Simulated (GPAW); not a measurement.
# O K edge of HgO (P3_121): cell size and cost

How large a supercell does the O K edge of HgO (P3_121) need, and what does it cost? The absorber has 2 Hg at 2.06 Å (bent, 107°, site symmetry 2).

The runs were made apart and are set side by side; the one with the holes farthest apart serves as the reference. All curves get a further Gaussian of 1.5 eV full width, so that line shapes and meshes matter less.

### Step 1. Cost and result by level

| run | hole distance (Å) | k mesh | core time | raw zero (eV) | zero less the added terms (eV) | r.m.s. from the reference after the best shift (%) |
| --- | --- | --- | --- | --- | --- | --- |
| GPAW LDA, 18 atoms | 6.3 | 3×3×2 | 12 min | 533.3 | 524.5 | 3 |
| GPAW LDA, 24 atoms | 7.2 | 3×3×3 | 71 min | 533.4 | 524.6 | - |

Times are from shared hosts. The zero: total-energy differences plus the lowest empty eigenvalue of the charged cell, less 8.8 eV, the free-atom term for the hole's spin; LDA puts this hole about 4 eV below PBE, itself good to a few eV.

```
E (eV)  GPAW LDA, 18 atoms  GPAW LDA, 24 atoms
 -2.00                0.00                0.00
 -1.25                0.04                0.05
 -0.50                0.23                0.28
  0.25                0.78                0.88
  1.00                1.59                1.72
  1.75                2.23                2.30
  2.50                2.27                2.17
  3.25                1.79                1.66
  4.00                1.30                1.29
  4.75                1.15                1.21
  5.50                1.22                1.18
  6.25                1.12                1.03
  7.00                0.80                0.78
  7.75                0.58                0.57
  8.50                0.52                0.52
  9.25                0.53                0.53
 10.00                0.53                0.52
 10.75                0.54                0.53
 11.50                0.57                0.57
 12.25                0.57                0.58
 13.00                0.57                0.57
 13.75                0.60                0.59
 14.50                0.65                0.65
 15.25                0.70                0.71
 16.00                0.75                0.78
 16.75                0.84                0.87
 17.50                0.96                0.98
 18.25                1.10                1.09
 19.00                1.21                1.20
 19.75                1.29                1.29
 20.50                1.36                1.36
 21.25                1.39                1.40
 22.00                1.35                1.35
 22.75                1.22                1.20
 23.50                1.03                1.01
 24.25                0.84                0.81
 25.00                0.69                0.67
 25.75                0.61                0.59
 26.50                0.57                0.56
 27.25                0.56                0.56
 28.00                0.58                0.57
 28.75                0.60                0.60
 29.50                0.63                0.63
 30.25                0.66                0.65
 31.00                0.68                0.68
 31.75                0.70                0.70
```

### Step 2. Reading

The smallest cell differs from the reference by 3 % r.m.s. after a shift of 0.2 eV at 0.17 of its cost, so it already gives the shape. Its highest intensity below 16 eV lies at 2.2 eV against 2.0 eV. Whether the reference itself is converged wasn't tested.

 Lifetime broadening is put in by hand, and intensities beyond about 20 eV depend on it. Meshes are coarse enough for small ripples in HgO (P3_121) and HgO (P3_121). Some cells keep the holes under 6.5 Å apart, so shapes are probably not fully converged. The structures are entries of the Materials Project (computed), used as given.

Measured cost of this study's runs, whether or not they are used above (GPAW, LDA, HgO, cutoff 500 eV), on shared hosts:

| run | atoms | k-mesh | spectrum's k-mesh | empty bands | core hole | hardware | wall time |
| --- | --- | --- | --- | --- | --- | --- | --- |
| SCF | 6 | 8×8×3 | – | – | – | 4 MPI ranks of Arm Neoverse V1 | 63 s |
| SCF | 24 | 3×3×2 | – | – | – | 4 MPI ranks of Arm Neoverse V1 | 3.7 min |
| core-level spectrum | 24 | 3×3×2 | 3×3×3 | 240 | FCH | 4 MPI ranks of Arm Neoverse V1 | 18 min |
| SCF | 6 | 8×8×3 | – | – | – | 4 MPI ranks of Intel Xeon Platinum 8488C (Sapphire Rapids) | 55 s |
| SCF | 18 | 2×2×2 | – | – | – | 4 MPI ranks of Intel Xeon Platinum 8488C (Sapphire Rapids) | 63 s |
| core-level spectrum | 18 | 2×2×2 | 3×3×2 | 181 | FCH | 4 MPI ranks of Intel Xeon Platinum 8488C (Sapphire Rapids) | 3 min |

[Logs are printed without paths, hosts, clocks, repeated set-up lines and the standing remarks that a program may print on its own settings, such as how far it seeks lower states.]

[Hosts, paths, dates, database ids (printed as entryN), source tags and the programs' standing remarks are cut or masked in the printed files.]
